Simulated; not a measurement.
# TiSeS (model structure) sheet: optical absorption

A sheet has no bulk dielectric constant, so the results for TiSeS (model structure) are given per area. The cell was made here by substitution or stacking, whether or not such a phase is known.

Main program and level: unnamed code; DFT, PBE, plane-wave PAW, default files, scalar-relativistic, independent-particle optical response without local fields.

Most raw output is cut from this account.

## 1. The starting structure

The cell holds 3 atoms: 1 Se, 1 Ti and 1 S. Its edges and angles: a = 3.955 Å, b = 3.955 Å, c = 30.186 Å, α = 90.0°, β = 90.0°, γ = 120.0°. All Sn replaced by Ti in a single layer of SnSeS. Vacuum lies along c. The height across the vacuum is the one that the program set for its solve, not the one typed.

## 2. Relaxation

Spectra hang on bond lengths, so the cell is first brought to its minimum.

This step: DFT, PBE, plane-wave PAW, default files, scalar-relativistic, relaxation.

input.yaml

```yaml
crystal:
  lattice:
    - [3.955444, 0.0, 0.0]
    - [-1.97772201, 3.42551499, 0.0]
    - [0.0, 0.0, 19.0352208]
  atoms:
    - { symbol: Se, position: [0.0, 0.0, 0.58386608] }
    - { symbol: Ti, position: [0.33333333, 0.66666667, 0.49596663] }
    - { symbol: S, position: [0.66666667, 0.33333333, 0.41613392] }
  periodic: [true, true, false]
kpoints:
  mp_grid: { grid: [8, 8, 1] }
scf:
  occupations: { method: fermi_dirac, width: 0.05 }
hamiltonian:
  xc: pbe
  pseudopotentials: { kind: paw }
output:
  forces: true
  stress: true
relax:
  f_tol: 0.02
  max_steps: 50
  cell: {}
```

Launch:

```console
$ dft run input.yaml --threads 4 --pin off --max-ram 8192MiB --backend cpu --events-out ev --progress --plain --runs-dir out
```

The job ended after 28 s (4 threads of Intel Xeon Platinum 8488C (Sapphire Rapids), shared host; peak memory 0.76 GiB; 77 s of CPU time).

With the open boundary the program solves in a cell lengthened to 30.2 Å along the normal; volumes below are of that cell.

Step by step:

```
step  energy less that of the first step (eV)  largest force component (eV/Å)  volume (Å³)
   1                                   0.0000                          2.2953       409.00
   2                                  -0.7672                          1.0759       397.92
   3                                  -1.2744                          0.7962       359.63
   4                                  -1.4728                          0.7635       331.36
   5                                  -1.5281                          0.3478       308.94
   6                                  -1.5410                          0.0485       316.42
   7                                  -1.5414                          0.0014       315.17
  8*                                  -1.5401                          0.0017       315.17
```

Relaxation steps marked * repeat the geometry before them on a plane-wave basis chosen anew for their cell, so energy and pressure can jump there.

The run keeps the 6 symmetry operations that it works with, so distortions that break them were not tested.

```
cell as run  before  after   change
      a (Å)   3.955  3.472  -12.2 %
      b (Å)   3.955  3.472  -12.2 %
```

The atoms that moved most (Å, along periodic axes as changes of fractional coordinates times the final cell, across vacuum about the mean position):

```
atom     dx     dy      dz  length
  S3  0.000  0.000   0.134   0.134
 Se1  0.000  0.000  -0.089   0.089
 Ti2  0.000  0.000  -0.045   0.045
```

The relaxed structure:

```cif
data_structure
_symmetry_space_group_name_H-M 'P 1'
_symmetry_Int_Tables_number 1
_cell_length_a 3.4722
_cell_length_b 3.4722
_cell_length_c 30.1856
_cell_angle_alpha 90.000
_cell_angle_beta 90.000
_cell_angle_gamma 120.000
_cell_volume 315.17
loop_
_atom_site_label
_atom_site_type_symbol
_atom_site_fract_x
_atom_site_fract_y
_atom_site_fract_z
_atom_site_occupancy
Se1 Se 0.00000 0.00000 0.36523 1
Ti2 Ti 0.33333 0.66667 0.31127 1
S3 S 0.66667 0.33333 0.26686 1
```

The relaxation ends with a largest force component of 0.0017 eV/Å.

## 3. Ground state and bands

The self-consistent density comes first; it also tells whether there is a gap, which decides the occupations and the need for a Drude term.

This step: DFT, PBE, plane-wave PAW, default files, scalar-relativistic, ground state.

input.yaml

```yaml
crystal:
  lattice:
    - [3.472207696, 5.1e-09, 0.0]
    - [-1.7361038524, 3.0070200694, 0.0]
    - [0.0, 0.0, 30.1856374017]
  atoms:
    - { symbol: Se, position: [0.0, 0.0, 0.3652322168] }
    - { symbol: Ti, position: [0.3333333333, 0.6666666667, 0.3112680934] }
    - { symbol: S, position: [0.6666666667, 0.3333333333, 0.2668640698] }
  periodic: [true, true, false]
kpoints:
  mp_grid: { grid: [9, 9, 1] }
  band_path:
    path:
      - [0.0, 0.0, 0.0]
      - [0.5, 0.0, 0.0]
      - [0.33333333, 0.33333333, 0.0]
      - [0.0, 0.0, 0.0]
    npoints: 20
scf:
  occupations: { method: fermi_dirac, width: 0.05 }
  n_extra_bands: 7
hamiltonian:
  xc: pbe
  pseudopotentials: { kind: paw }
output:
  forces: true
  stress: true
  populations: true
  write_bands: true
  write_density: true
  write_potential: true
  elf: true
  volumetric_format: npy
```

Wall time 6.8 s (4 threads); peak memory 0.81 GiB; 24 s of CPU time.

Read-outs, printed or worked out from the files:

```
free energy         : -8874.4695 eV
Fermi energy        : -5.456 eV
electrons           : 34
symmetry operations : 6
gap on the path     : 0 eV
```

There are states at the Fermi level within the smearing, so the occupations stay smeared and the carriers get a Drude term. The cell is left with forces up to 0.01 eV/Å after its relaxation.

The electronic bands at the labelled points (eV, zero at the Fermi level; # counts the bands kept):

```
  point     #4     #5     #6     #7    #8    #9   #10   #11
      Γ  -2.70  -1.56   0.34   0.34  0.42  0.42  0.99  3.51
halfway  -2.76  -2.62  -1.17  -0.93  0.33  1.42  1.54  2.73
      M  -2.84  -2.73  -1.99  -1.14  0.03  1.38  1.73  3.41
halfway  -3.07  -2.74  -2.23  -2.05  0.67  1.44  1.60  2.86
      K  -3.98  -2.75  -2.45  -2.32  1.08  1.37  1.51  2.84
halfway  -3.10  -2.61  -1.71  -1.16  0.68  1.21  1.70  2.67
      Γ  -2.70  -1.56   0.34   0.34  0.42  0.42  0.99  3.51
```

Electrostatic potential energy in the ca plane at fractional y = 0.000, with atoms of Se within 0.2 Å of it. With pseudopotentials it is smooth inside the atoms' cores, unlike the true potential.

Ten even steps from '0' (-21 eV) to '9' (0 eV), each cell a mean:
```
99999999999999999999998887103202899999999999
99999999999999999999888777500016899999999999
99999999999999999998777656664468999999999999
99999999999999999987655434678899999999999999
99999999999999999987555324678999999999999999
99999999999999999987666545677789999999999999
99999999999999999998887766631147999999999999
99999999999999999999988887301104899999999999
99999999999999999999998886114402899999999999
```
Atoms in or near the plane, at fractional coordinates: Se at (0.37, 0.00).

ELF in the ca plane at fractional y = 0.000, with atoms of Se within 0.2 Å of it. It is the smooth field of the valence electrons, not physical close to the nuclei.

Ten even steps from '0' (0.00) to '9' (0.87), each cell a mean:
```
00000000000000000000000136873589985210000000
00000000000000000012332125888899863100000000
00000000000000001356775112588887531000000000
00000000000000012579996200134321000000000000
00000000000000013689996210122210000000000000
00000000000000002468885201366654210000000000
00000000000000000134553113788898752000000000
00000000000000000001111136886799974200000000
00000000000000000000000137862389985210000000
```
Atoms in or near the plane, at fractional coordinates: Se at (0.37, 0.00).

## 4. Spectrum

The spectrum is a sum over vertical transitions between filled and empty bands at the fixed density, so many empty bands are needed.

This step: DFT, PBE, plane-wave PAW, default files, scalar-relativistic, independent-particle optical response without local fields.

input.yaml, the sections that differ from step 3:

```yaml
kpoints:
  mp_grid: { grid: [12, 12, 1] }
scf:
  occupations: { method: fermi_dirac, width: 0.05 }
output:
  optics:
    e_range: [0, 12]
    de: 0.05
    sigma: 0.05
    drude_damping: 0.03
    nscf_kmesh: { grid: [21, 21, 1] }
    bands: { spectra_wanted_up_to: 12 }
# crystal, hamiltonian: as in step 3
```

Wall time 74 s (4 threads); peak memory 2 GiB; 4.7 min of CPU time.

Read-outs, printed or worked out from the files:

| Item | Value |
| --- | --- |
| strongest absorbance peak | 1.260 eV |
| peak absorbance | 22.25 % |
| bands summed | 62 |
| spectra valid up to | 18.41 eV |
| program's estimate of the k-sum error in Im epsilon | 0.21 % |
| electrons in the f-sum | 17.99 |

The absorbance of the free sheet, E ∥ x or y has structure finer than the step of the table below, so its rows give means over 0.5 eV, whole bins alone (the curve runs from 0.3 to 12 eV). Peaks (eV: height): 1.25: 22.1, 3.35: 10.6, 3.85: 17.9, 4.35: 14.8, 5.50: 13.1, 7.60: 8.77, 10.10: 17.0.

Absorbance of the free sheet, E ∥ x or y against photon energy; means over each step:

```
photon energy (eV)  absorbance of the free sheet, E ∥ x or y (%)
               1.0                                          7.92
               1.5                                          9.84
               2.0                                          3.70
               2.5                                          5.83
               3.0                                          5.94
               3.5                                          8.76
               4.0                                          13.9
               4.5                                          13.1
               5.0                                          9.44
               5.5                                          8.28
               6.0                                          5.63
               6.5                                          3.81
               7.0                                          3.35
               7.5                                          6.62
               8.0                                          6.08
               8.5                                          8.13
               9.0                                          10.8
               9.5                                          11.2
              10.0                                          13.5
              10.5                                          13.0
              11.0                                          10.8
              11.5                                          9.48
```

The Im polarisability per area, E ∥ x or y has structure finer than the step of the table below, so its rows give means over 0.5 eV, whole bins alone (the curve runs from 0.3 to 12 eV). Peaks (eV: height): 1.25: 36.4, 3.85: 8.99.

Table of Im polarisability per area, E ∥ x or y by photon energy; means over each step:

```
photon energy (eV)  Im polarisability per area, E ∥ x or y (Å)
               1.0                                        13.4
               1.5                                        12.8
               2.0                                        3.04
               2.5                                        3.88
               3.0                                        3.32
               3.5                                        4.34
               4.0                                        6.45
               4.5                                        5.31
               5.0                                        3.35
               5.5                                        2.61
               6.0                                        1.57
               6.5                                       0.964
               7.0                                       0.777
               7.5                                        1.49
               8.0                                        1.27
               8.5                                        1.64
               9.0                                        2.13
               9.5                                        2.10
              10.0                                        2.48
              10.5                                        2.25
              11.0                                        1.74
              11.5                                        1.44
```

The Re polarisability per area, E ∥ x or y by photon energy:

photon energy (eV), Re polarisability per area, E ∥ x or y (Å) and a bar from the least value:
```
     0.50        6.2 #######################
     0.75        9.7 ############################
     1.00       10.7 ##############################
     1.25        6.5 #######################
     1.50       -7.4 
     1.75       -3.3 #######
     2.00       -0.5 ###########
     2.25        1.3 ##############
     2.50        3.1 #################
     2.75        1.2 ##############
     3.00        1.5 ###############
     3.25        3.4 ##################
     3.50        1.8 ###############
     3.75        4.7 ####################
     4.00       -1.2 ##########
     4.25        0.4 #############
     4.50       -1.0 ###########
     4.75       -1.7 #########
     5.00       -2.7 ########
     5.25       -1.4 ##########
     5.50       -1.6 ##########
     5.75       -1.6 ##########
     6.00       -1.7 #########
     6.25       -1.3 ##########
     6.50       -0.9 ###########
     6.75       -0.5 ###########
     7.00        0.1 ############
     7.25        0.3 #############
     7.50        0.8 ##############
     7.75       -0.3 ############
     8.00        0.1 ############
     8.25        0.4 #############
     8.50        0.8 ##############
     8.75        0.3 #############
     9.00        0.1 ############
     9.25        0.2 #############
     9.50       -0.1 ############
     9.75        0.1 ############
    10.00        0.4 #############
    10.25       -0.7 ###########
    10.50       -1.2 ##########
    10.75       -1.2 ##########
    11.00       -0.9 ###########
    11.25       -1.2 ##########
    11.50       -1.0 ###########
    11.75       -1.0 ###########
    12.00       -1.0 ###########
```

## 5. Results

| Item | Value |
| --- | --- |
| gap on the path | 0 eV |
| strongest absorbance peak | 1.26 eV |
| peak absorbance | 22.3 % |

**Reading.** At this level (PBE, independent particles) the TiSeS sheet is metallic or nearly so and absorbs 4.1 % of green light at normal incidence. In the base run the highest peak of the absorbance, the carriers’ rise at the lowest energies apart, is 22.3 % of normally incident light, at 1.26 eV (E ∥ x, up to 12 eV). The carriers' damping of 0.03 eV is typed, not computed; it shapes the response at the lowest energies. The run has no spin polarisation; magnetic order or correlation, untested here, could change the spectrum. In the base run the cell is 30.2 Å high, and the in-plane polarisability is (ε − 1) times that height over 4π; a run in another cell uses its own height. The Fermi-Dirac width of 0.05 eV acts as an electron temperature of 580 K in the carriers' term.

[Logs are printed without paths, hosts, clocks, repeated set-up lines and the standing remarks that a program may print on its own settings, such as how far it seeks lower states.]

[Hosts, paths, dates, database ids (printed as entryN), source tags and the programs' standing remarks are cut or masked in the printed files.]
